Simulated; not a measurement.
## N_F (0) in a 64-atom cell of KAsF6 (R-3)

One charge state (0) of a substitutional impurity in KAsF6 (R-3), run in a cell of 64 host atoms with 1 F taken out and 1 N put in.

Main program and level: unnamed code; plane-wave PAW DFT, PBEsol; relaxation and single points of a defect supercell.

**1. The structure**

The cell holds 64 atoms: 8 K, 8 As, 47 F and 1 N. Cell: a = 9.871 Å, b = 9.871 Å, c = 9.871 Å, α = 98.2°, β = 98.2°, γ = 98.2°. It derives from KAsF6 (space group R-3). Nearest the centre at fractional (0.388, 0.361, 0.538): N14 at 0.00 Å, As58 at 1.75 Å, F23 at 2.46 Å, F37 at 2.46 Å, F32 at 2.50 Å, F43 at 2.50 Å, K9 at 2.91 Å, F11 at 2.93 Å.

As a file:

```xyz
64
Lattice="7.4595 4.3068 4.8216 -7.4595 4.3068 4.8216 0.0000 -8.6135 4.8216" Properties=species:S:1:pos:R:3 pbc="T T T"
K     0.0000    0.0000    3.6162
As    0.0000    0.0000    0.0000
F    -2.4125    1.6239    3.4377
F    -0.2001   -2.9012    3.4377
F    -2.6126   -1.2774    3.7947
F     0.2001    2.9012    3.7947
F     2.4125   -1.6239    3.7947
F     2.6126    1.2774    3.4377
K     0.0000   -4.3068    6.0271
As    0.0000   -4.3068    2.4108
F    -2.4125   -2.6829    5.8485
F    -0.2001   -7.2080    5.8485
F    -2.6126   -5.5841    6.2056
N     0.2001   -1.4055    6.2056
F     2.4125   -5.9306    6.2056
F     2.6126   -3.0294    5.8485
K    -3.7298    2.1534    6.0271
As   -3.7298    2.1534    2.4108
F    -6.1423    3.7773    5.8485
F    -3.9298   -0.7478    5.8485
F    -6.3423    0.8760    6.2056
F    -3.5297    5.0546    6.2056
F    -1.3173    0.5295    6.2056
F    -1.1172    3.4307    5.8485
K    -3.7298   -2.1534    8.4379
As   -3.7298   -2.1534    4.8216
F    -6.1423   -0.5295    8.2594
F    -3.9298   -5.0546    8.2594
F    -6.3423   -3.4307    8.6164
F    -3.5297    0.7478    8.6164
F    -1.3173   -3.7773    8.6164
F    -1.1172   -0.8760    8.2594
K     3.7298    2.1534    6.0271
As    3.7298    2.1534    2.4108
F     1.3173    3.7773    5.8485
F     3.5297   -0.7478    5.8485
F     1.1172    0.8760    6.2056
F     3.9298    5.0546    6.2056
F     6.1423    0.5295    6.2056
F     6.3423    3.4307    5.8485
K     3.7298   -2.1534    8.4379
As    3.7298   -2.1534    4.8216
F     1.3173   -0.5295    8.2594
F     3.5297   -5.0546    8.2594
F     1.1172   -3.4307    8.6164
F     3.9298    0.7478    8.6164
F     6.1423   -3.7773    8.6164
F     6.3423   -0.8760    8.2594
K     0.0000    4.3068    8.4379
As    0.0000    4.3068    4.8216
F    -2.4125    5.9306    8.2594
F    -0.2001    1.4055    8.2594
F    -2.6126    3.0294    8.6164
F     0.2001    7.2080    8.6164
F     2.4125    2.6829    8.6164
F     2.6126    5.5841    8.2594
K     0.0000    0.0000   10.8487
As    0.0000    0.0000    7.2325
F    -2.4125    1.6239   10.6702
F    -0.2001   -2.9012   10.6702
F    -2.6126   -1.2774   11.0272
F     0.2001    2.9012   11.0272
F     2.4125   -1.6239   11.0272
F     2.6126    1.2774   10.6702
```

The host's dielectric constants go in as inputs: (1.98, 1.98, 2.03) for the electrons alone, (8.00, 8.00, 5.61) with the ions, computed on the host (DFPT, PBEsol).

The cell's shortest repeat is 9.9 Å.

**2. Relaxing the atoms, PBEsol**

Each atom starts 0.05 Å or so off its site in a random direction. Forces are taken at one point at (¼, ¼, ¼).

A first try with fixed occupations did not converge (116 cycles in all, 98 s). This run has a Fermi–Dirac width of 0.01 eV.

The input, q0.relax_smeared/input.yaml:

```yaml
crystal:
  lattice:
    - [3.72977323, 2.15338558, 2.41082324]
    - [-3.72977323, 2.15338558, 2.41082324]
    - [0.0, -4.30677116, 2.41082324]
  atoms:
    - { symbol: K, position: [0.5, 0.5, 0.5] }
    - { symbol: As, position: [0.0, 0.0, 0.0] }
    - { symbol: F, position: [0.27758829, 0.92441315, 0.22395147] }
    - { symbol: F, position: [0.22395147, 0.27758829, 0.92441315] }
    - { symbol: F, position: [0.07558685, 0.77604853, 0.72241171] }
    - { symbol: F, position: [0.77604853, 0.72241171, 0.07558685] }
    - { symbol: F, position: [0.72241171, 0.07558685, 0.77604853] }
    - { symbol: F, position: [0.92441315, 0.22395147, 0.27758829] }
  supercell: [2, 2, 2]
  defects: [{ substitution: { at: 13, symbol: "N" } }]
basis:
  ecutwfc: 420
  xc_grid: 2
hamiltonian:
  xc: pbesol
kpoints:
  mp_grid: { grid: [1, 1, 1], shift: [0.25, 0.25, 0.25] }
scf:
  occupations: { method: fermi_dirac, width: 0.01 }
  max_iter: 60
output:
  forces: true
  charged_corrections: { epsilon: [1.98, 1.98, 2.03], static_epsilon: [8.0, 8.0, 5.61] }
relax:
  f_tol: 0.02
  max_steps: 80
  random_displacement: { amplitude: 0.05, seed: 8428 }
checkpoint:
  write: "../q0.relax_smeared.run"
  compress: false
  write_wavefunctions: true
  write_every: 100000
```

Started as:

```
dft run input.yaml --threads 4 --pin off --max-ram 6594MiB --backend cpu --events-out ev --progress --plain --runs-dir out
```

Numbers of over 12 decimals in the logs are rounded to 6 here.

What it wrote:

```text
[... repeated set-up lines and file paths are left out, and long positions are rounded to six places ...]
Engine: dft, aarch64-unknown-linux-gnu
Pseudopotentials: kind: paw
Pseudopotential: K, paw, valence charge 9, recommended cutoff 420 eV (normal), K.paw
Pseudopotential: As, paw, valence charge 15, recommended cutoff 420 eV (normal), As.paw
Pseudopotential: F, paw, valence charge 7, recommended cutoff 420 eV (normal), F.paw
Pseudopotential: N, paw, valence charge 5, recommended cutoff 420 eV (normal), N.paw
Functional definition: PBEsol
  exchange = pbesol_x
  correlation = pbesol_c
Crystal: 64 atoms, lattice volume = 929.417 Å³
Basis set: ecut = 420 eV, 18215 PW (Γ), exchange–correlation on 144×144×144 points (8 copies of the dense FFT grid, shifted against one another)
Bands: 327, of which v1, the nominal top of the filled ones, is band 263 counted from 1 (262 counted from 0)
Symmetry: 1 space group operations
k-points: 1
Non-local potential: K, projectors of the file, l = 0: 3, l = 1: 2, l = 2: 2
Non-local potential: As, projectors of the file, l = 0: 2, l = 1: 2, l = 2: 3, l = 3: 1
Non-local potential: F, projectors of the file, l = 0: 2, l = 1: 2, l = 2: 1
Non-local potential: N, projectors of the file, l = 0: 2, l = 1: 2, l = 2: 1
PAW form: soft (Blöchl's): semilocal exchange-correlation on the pseudo side does not see the compensation charge
PAW frozen core: K, regenerated for the run's functional, and the local potential with it (the file was generated under x = pbe(κ = 0.804, μ = 0.219515), c = pbe(β = 0.066725))
PAW frozen core: As, regenerated for the run's functional, and the local potential with it (the file was generated under x = pbe(κ = 0.804, μ = 0.219515), c = pbe(β = 0.066725))
PAW frozen core: F, regenerated for the run's functional, and the local potential with it (the file was generated under x = pbe(κ = 0.804, μ = 0.219515), c = pbe(β = 0.066725))
PAW frozen core: N, regenerated for the run's functional, and the local potential with it (the file was generated under x = pbe(κ = 0.804, μ = 0.219515), c = pbe(β = 0.066725))
PAW one-centre angular grid: K, 110 points (default); XC on 64 Gauss nodes
PAW one-centre angular grid: As, 590 points (default); XC on 64 Gauss nodes
PAW one-centre angular grid: F, 110 points (default); XC on 64 Gauss nodes
PAW one-centre angular grid: N, 110 points (default); XC on 64 Gauss nodes
Initial density: superposition of atomic densities (neutral atoms: chi_scale 0, normalization atom), corrected by the library's trained network
Initial wavefunctions: pseudopotential atomic-orbital guess
Functional: x = pbesol(κ = 0.804, μ = 0.123457), c = pbesol(β = 0.046)
SCF iter   1: F=—  HF=-88648.127773 eV  |F-HF|=—  |Δ(HF+E_count)|=         —  Δρ=2.12e-2  dr2=1.78e0  ethr=1.77e-3  ⟨swp⟩=5.0  Hψ=1170  notcnv=0  defer=48
preconditioner: auto → LDOS  [insulator: Δε(μ)=0.091 eV  Ē_g=18.513 eV  σ=0.010 eV  W_gap=0.98  n_scr=230 (ndim 8)  ℏωp=25.7 eV  f_vac=0.210  D(μ)=4.23/eV (n_scr^D=12)  ε∞_Penn≈2.9  β→1.0]
SCF iter   2: F=—  HF=-88649.696967 eV  |F-HF|=—  |Δ(HF+E_count)|=    1.57e0  Δρ=4.66e-2  dr2=7.52e0  ethr=3.38e-4  ⟨swp⟩=3.0  Hψ=609  notcnv=0  defer=55  recentre
SCF iter   3: F=—  HF=-88648.026092 eV  |F-HF|=—  |Δ(HF+E_count)|=    1.67e0  Δρ=2.88e-2  dr2=2.57e0  ethr=3.38e-4  ⟨swp⟩=3.0  Hψ=497  notcnv=0  defer=55
SCF iter   4: F=—  HF=-88648.070047 eV  |F-HF|=—  |Δ(HF+E_count)|=   4.40e-2  Δρ=2.95e-2  dr2=2.69e0  ethr=3.38e-4  ⟨swp⟩=1.0  Hψ=377  notcnv=0  defer=55
SCF iter   5: F=—  HF=-88648.244244 eV  |F-HF|=—  |Δ(HF+E_count)|=   1.74e-1  Δρ=3.20e-2  dr2=3.16e0  ethr=3.38e-4  ⟨swp⟩=2.0  Hψ=273  notcnv=0  defer=55
SCF iter   6: F=—  HF=-88648.006091 eV  |F-HF|=—  |Δ(HF+E_count)|=   2.38e-1  Δρ=2.85e-2  dr2=2.51e0  ethr=3.38e-4  ⟨swp⟩=2.0  Hψ=273  notcnv=0  defer=55
SCF iter   7: F=—  HF=-88647.855572 eV  |F-HF|=—  |Δ(HF+E_count)|=   1.51e-1  Δρ=1.49e-2  dr2=6.97e-1  ethr=3.38e-4  ⟨swp⟩=2.0  Hψ=273  notcnv=0  defer=55
SCF iter   8: F=—  HF=-88647.864527 eV  |F-HF|=—  |Δ(HF+E_count)|=   8.95e-3  Δρ=1.62e-2  dr2=8.35e-1  ethr=1.32e-4  ⟨swp⟩=1.0  Hψ=377  notcnv=0  defer=55
SCF iter   9: F=—  HF=-88647.839331 eV  |F-HF|=—  |Δ(HF+E_count)|=   2.52e-2  Δρ=6.87e-3  dr2=1.51e-1  ethr=1.32e-4  ⟨swp⟩=1.0  Hψ=272  notcnv=0  defer=55
SCF iter  10: F=—  HF=-88647.838093 eV  |F-HF|=—  |Δ(HF+E_count)|=   1.24e-3  Δρ=5.05e-3  dr2=8.14e-2  ethr=2.87e-5  ⟨swp⟩=1.0  Hψ=272  notcnv=0  defer=55
SCF iter  11: F=—  HF=-88647.836965 eV  |F-HF|=—  |Δ(HF+E_count)|=   1.13e-3  Δρ=6.04e-4  dr2=1.19e-3  ethr=1.55e-5  ⟨swp⟩=1.0  Hψ=272  notcnv=0  defer=55
SCF iter  12: F=—  HF=-88647.837576 eV  |F-HF|=—  |Δ(HF+E_count)|=   6.10e-4  Δρ=1.13e-3  dr2=4.03e-3  ethr=2.25e-7  ⟨swp⟩=2.0  Hψ=273  notcnv=0  defer=55
SCF iter  13: F=—  HF=-88647.837552 eV  |F-HF|=—  |Δ(HF+E_count)|=   2.39e-5  Δρ=8.81e-4  dr2=2.43e-3  ethr=2.25e-7  ⟨swp⟩=1.0  Hψ=272  notcnv=0  defer=55
SCF iter  14: F=—  HF=-88647.837517 eV  |F-HF|=—  |Δ(HF+E_count)|=   3.47e-5  Δρ=1.13e-4  dr2=4.23e-5  ethr=2.25e-7  ⟨swp⟩=1.0  Hψ=272  notcnv=0  defer=55
SCF iter  15: F=-88647.837513 eV  HF=-88647.837517 eV  |F-HF|=4.06e-6  |Δ(HF+E_count)|=   4.14e-7  Δρ=4.92e-5  dr2=8.47e-6  ethr=1.90e-9  ⟨swp⟩=2.0  Hψ=771  notcnv=0
SCF 1 converged in 15 iterations: F = -88647.837513 eV  dr2 = 8.47e-6
  greatest PAW one-centre occupation: 1.000 electrons in one spin orbital (limit 2), on the As atom at site 41 (counted from 0), in its partial waves of l = 2
relax step   1: F+E_penalty+E_count = -88647.83751258 eV  Δ(F+E_penalty+E_count) = +0.000e0 eV  max|allowed force component| = 3.234e0 eV/Å  Δτ_max = 0.0000 Å  (15 SCF iters, dr2 threshold 1.00e-5 eV, accepted)
[... the SCF cycles and remarks between the steps are left out from here to the last step ...]
relax step   2: F+E_penalty+E_count = -88648.73439923 eV  Δ(F+E_penalty+E_count) = -8.969e-1 eV  max|allowed force component| = 1.749e0 eV/Å  Δτ_max = 0.1646 Å  (14 SCF iters, dr2 threshold 1.00e-4 eV, accepted)
relax step   3: F+E_penalty+E_count = -88649.09769088 eV  Δ(F+E_penalty+E_count) = -3.633e-1 eV  max|allowed force component| = 5.182e-1 eV/Å  Δτ_max = 0.1149 Å  (15 SCF iters, dr2 threshold 1.00e-4 eV, accepted)
relax step   4: F+E_penalty+E_count = -88649.16042882 eV  Δ(F+E_penalty+E_count) = -6.274e-2 eV  max|allowed force component| = 6.141e-2 eV/Å  Δτ_max = 0.0821 Å  (25 SCF iters, dr2 threshold 2.36e-5 eV, accepted)
relax step   5: F+E_penalty+E_count = -88649.16481965 eV  Δ(F+E_penalty+E_count) = -4.391e-3 eV  max|allowed force component| = 3.055e-2 eV/Å  Δτ_max = 0.0321 Å  (13 SCF iters, accepted)
SCF iter   1: F=—  HF=-88649.167673 eV  |F-HF|=—  |Δ(HF+E_count)|=         —  Δρ=4.09e-3  dr2=4.96e-2  ethr=7.66e-5  ⟨swp⟩=5.0  Hψ=817  notcnv=0  defer=52
SCF iter   2: F=—  HF=-88649.332948 eV  |F-HF|=—  |Δ(HF+E_count)|=   1.65e-1  Δρ=2.76e-2  dr2=2.37e0  ethr=9.43e-6  ⟨swp⟩=3.0  Hψ=615  notcnv=0  defer=55  recentre
SCF iter   3: F=—  HF=-88649.166697 eV  |F-HF|=—  |Δ(HF+E_count)|=   1.66e-1  Δρ=4.58e-3  dr2=6.44e-2  ethr=9.43e-6  ⟨swp⟩=2.0  Hψ=509  notcnv=0  defer=55
SCF iter   4: F=—  HF=-88649.173137 eV  |F-HF|=—  |Δ(HF+E_count)|=   6.44e-3  Δρ=1.30e-2  dr2=5.29e-1  ethr=9.43e-6  ⟨swp⟩=2.0  Hψ=449  notcnv=0  defer=55  recentre
SCF iter   5: F=—  HF=-88649.166843 eV  |F-HF|=—  |Δ(HF+E_count)|=   6.29e-3  Δρ=4.89e-3  dr2=7.50e-2  ethr=9.43e-6  ⟨swp⟩=2.0  Hψ=273  notcnv=0  defer=55
SCF iter   6: F=—  HF=-88649.166713 eV  |F-HF|=—  |Δ(HF+E_count)|=   1.30e-4  Δρ=5.38e-3  dr2=9.21e-2  ethr=9.43e-6  ⟨swp⟩=1.0  Hψ=272  notcnv=0  defer=55
SCF iter   7: F=—  HF=-88649.165309 eV  |F-HF|=—  |Δ(HF+E_count)|=   1.40e-3  Δρ=9.03e-4  dr2=2.53e-3  ethr=9.43e-6  ⟨swp⟩=1.0  Hψ=272  notcnv=0  defer=55
SCF iter   8: F=—  HF=-88649.165267 eV  |F-HF|=—  |Δ(HF+E_count)|=   4.15e-5  Δρ=3.64e-4  dr2=4.16e-4  ethr=4.80e-7  ⟨swp⟩=1.0  Hψ=272  notcnv=0  defer=55
SCF iter   9: F=—  HF=-88649.165307 eV  |F-HF|=—  |Δ(HF+E_count)|=   3.93e-5  Δρ=1.94e-4  dr2=1.18e-4  ethr=7.90e-8  ⟨swp⟩=1.0  Hψ=272  notcnv=0  defer=55
SCF iter  10: F=—  HF=-88649.165309 eV  |F-HF|=—  |Δ(HF+E_count)|=   2.81e-6  Δρ=5.94e-5  dr2=1.15e-5  ethr=2.24e-8  ⟨swp⟩=1.0  Hψ=272  notcnv=0  defer=55
SCF iter  11: F=—  HF=-88649.165616 eV  |F-HF|=—  |Δ(HF+E_count)|=   3.07e-4  Δρ=4.54e-6  dr2=6.65e-8  ethr=1.90e-11  ⟨swp⟩=3.0  Hψ=1054  notcnv=0
SCF iter  12: F=-88649.165616 eV  HF=-88649.165616 eV  |F-HF|=2.39e-9  |Δ(HF+E_count)|=   5.75e-9  Δρ=1.65e-6  dr2=1.01e-8  ethr=1.26e-11  ⟨swp⟩=2.0  Hψ=832  notcnv=0
SCF 6 converged in 12 iterations: F = -88649.165616 eV  dr2 = 1.01e-8
relax step   6: F+E_penalty+E_count = -88649.16561646 eV  Δ(F+E_penalty+E_count) = -7.968e-4 eV  max|allowed force component| = 1.757e-2 eV/Å  Δτ_max = 0.0160 Å  (12 SCF iters, accepted)
NSCF: frozen V_eff on 1 k-points
the band table was solved once a step of the walk had ended and its energy, with any forces and stress, was formed, with the checks that follow a solve (1258 applications of the Hamiltonian). They found nothing against the state; [...]
SCF converged after 12 iterations
Free energy (F): -88649.165616 eV
Harris-Foulkes:  -88649.165616 eV  (|F-HF|=2.39e-9)
Internal energy: -88649.139010 eV  (E = F + TS)
E sigma→0 (E₀):  -88649.152313 eV
Entropy (-TS):   -0.026606 eV (-0.416 meV/atom)
Fermi energy:    2.548663 eV
--- Per-component energies (eV) ---
  E_band       = -5946.142700
  E_kinetic    = 12661.302372
  E_local      = -58606.484082  (includes V_loc(G=0)·N_el)
  E_nonlocal   = -1655.864640
  E_hartree    = 25011.301046
  E_xc         = -5419.566389
  E_vxc        = -6745.810705  (∫ρ·V_xc dr)
  E_paw        = -29737.295159  (= ΣΔE_a)
  E_vpaw       = -1621.981601  (= ΣTr[D̂ρ^β])
  E_aug_tail   = 0.095601  (compensation charges beyond the density's cutoff)
  E_ewald      = -30913.245173
  E_core_change = 10.617413  (= ΣΔE_core)
  E_smearing   = -0.026606  (= −TS)
  E_closure    = 0.000000  (closes the sum)
  Σ components = -88649.165616   (vs F -88649.165616, Δ=0.00e0)
--- Forces (eV/Å), atoms counted from 1 ---
  atom   1  K      0.00038786    -0.00022449     0.00039589
  atom   2  As     0.00093854    -0.00071740     0.00116924
  [... 6 atoms left out ...]
  atom   9  K     -0.00060999    -0.00073125    -0.00042656
  [... 1 atom left out ...]
  atom  11  F     -0.00026120    -0.00091026    -0.00086663
  [... 2 atoms left out ...]
  atom  14  N     -0.00389980     0.01756689     0.00284312
  [... 1 atom left out ...]
  atom  16  F      0.00003312     0.00091551     0.00074585
  [... 6 atoms left out ...]
  atom  23  F      0.00021440    -0.00417647    -0.00058114
  [... 8 atoms left out ...]
  atom  32  F      0.00199422     0.00211538    -0.00125807
  [... 4 atoms left out ...]
  atom  37  F     -0.00019797    -0.00038060     0.00103760
  [... 5 atoms left out ...]
  atom  43  F      0.00157487     0.00019220    -0.00197920
  [... 14 atoms left out ...]
  atom  58  As     0.00469735    -0.01113430    -0.00332256
  [... 6 atoms left out ...]
  max |Σ_I F_I| component: 2.05e-5 eV/Å
--- Band table (eV) ---
  k-point 0: bands = ["-34.5633", "-34.5627", "-34.5616", "-34.5611", [... 319 left out ...] "13.4063", "13.4305", "13.4376", "13.4777"]
--- Relaxed structure (6 steps of the walk, 6 accepted, 0 SCFs on fresh bases) ---
  F+E_penalty+E_count = -88649.16561646 eV   max|allowed force component| = 1.757e-2 eV/Å
  atoms:
    - { symbol: K, position: [0.249977, 0.250740, 0.246584] }
    - { symbol: As, position: [-0.000500, -0.001087, 0.002120] }
    [... 6 atoms left out ...]
    - { symbol: K, position: [0.243301, 0.242043, 0.758024] }
    [... 1 atom left out ...]
    - { symbol: F, position: [0.147069, 0.462373, 0.608960] }
    [... 2 atoms left out ...]
    - { symbol: N, position: [0.380348, 0.365654, 0.554223] }
    [... 1 atom left out ...]
    - { symbol: F, position: [0.463993, 0.121822, 0.636181] }
    [... 6 atoms left out ...]
    - { symbol: F, position: [0.359183, 0.541189, 0.389460] }
    [... 8 atoms left out ...]
    - { symbol: F, position: [0.472634, 0.629576, 0.640293] }
    [... 4 atoms left out ...]
    - { symbol: F, position: [0.533605, 0.382335, 0.364179] }
    [... 5 atoms left out ...]
    - { symbol: F, position: [0.645422, 0.467641, 0.615145] }
    [... 14 atoms left out ...]
    - { symbol: As, position: [0.500869, 0.503099, 0.503436] }
    [... 6 atoms left out ...]
```

The job ended after 2.1 min (4 threads of Arm Neoverse V2, shared host; peak memory 2 GiB; 7.8 min of CPU time).

Relaxation path:

```
step  energy less that of the first step (eV)  largest force component (eV/Å)
   1                                   0.0000                          3.2340
   2                                  -0.8969                          1.7494
   3                                  -1.2602                          0.5182
   4                                  -1.3229                          0.0614
   5                                  -1.3273                          0.0306
   6                                  -1.3281                          0.0176
```

The atoms that moved most (Å, from the sites as typed, ahead of the random displacement, the mean shift of all atoms taken out):

```
atom      dx      dy      dz  length
 N14  -0.094  -0.152   0.056   0.187
 F32  -0.057   0.112   0.134   0.184
  K9   0.006  -0.128  -0.040   0.135
 F16  -0.063   0.076   0.036   0.106
 F30  -0.096   0.009   0.028   0.101
 F11   0.057   0.066   0.018   0.089
 F52   0.035   0.054  -0.061   0.089
 F37   0.008  -0.064  -0.041   0.077
```

The largest force component ends at 0.0176 eV/Å, within the tolerance of 0.02 eV/Å. The energy fell by 1.33 eV, counted from the randomly displaced start.

Neighbours of N14 at the end:

```
atom  distance (Å)
As58         1.847
 F23         2.549
 F37         2.580
 F32         2.611
 F43         2.618
 F11         2.709
 F16         2.839
  K9         2.893
```

(Part 1 of 3 ends here.)

[Logs are printed without paths, hosts, clocks, repeated set-up lines and the standing remarks that a program may print on its own settings, such as how far it seeks lower states.]

[Hosts, paths, dates, database ids (printed as entryN), source tags and the programs' standing remarks are cut or masked in the printed files.]

[A defect's name tells the site on which it was built; relaxed atoms can leave that site.]

[For some hosts the program warned that the k-mesh of the response run may be too coarse for force constants and the static dielectric constant; such warnings are not shown here.]
